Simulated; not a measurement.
# Calculated records

```xyz
16
Lattice="0.000 8.566 6.807 2.851 0.000 6.807 2.851 8.566 0.000" Properties=species:S:1:pos:R:3 pbc="T T T" subject="The energy per atom of Y3Ge5 (Fdd2)" method="plane-wave PAW DFT, PBEsol; relaxation of a reference phase for chemical potentials; PAW set soft_1" program="unnamed code" settings="cutoff 420 eV, 8×8×8 k-mesh, smearing width 0.05 eV, PAW set soft 1" cost="1 run, 16 min in all on 4 threads of Arm Neoverse V1, shared host (the runs of this entry)" formation_energy_from_y_hcp_and_ge_diamond="-0.806 eV/atom" volume_per_atom_start_and_end="21.51 and 20.78 Å³" cell_vectors_at_the_end_lengths="10.941, 7.380, 9.028 Å"
Y     4.277   12.849   10.278
Y     2.851    8.566    6.875
Y     2.931   14.247    6.774
Y     2.771    2.885    6.774
Y     1.345    1.398    3.371
Y     1.506    7.168    3.371
Ge    4.615   16.014   11.585
Ge    3.938    9.685   11.585
Ge    2.512   11.731    8.182
Ge    3.190    5.401    8.182
Ge    4.268   15.645    9.090
Ge    4.285   10.053    9.090
Ge    2.851    8.566    0.736
Ge    1.426    4.283    4.139
Ge    2.843    5.770    5.687
Ge    2.859   11.362    5.687
```

[Logs are printed without paths, hosts, clocks, repeated set-up lines and the standing remarks that a program may print on its own settings, such as how far it seeks lower states.]

[Hosts, paths, dates, database ids (printed as entryN), source tags and the programs' standing remarks are cut or masked in the printed files.]
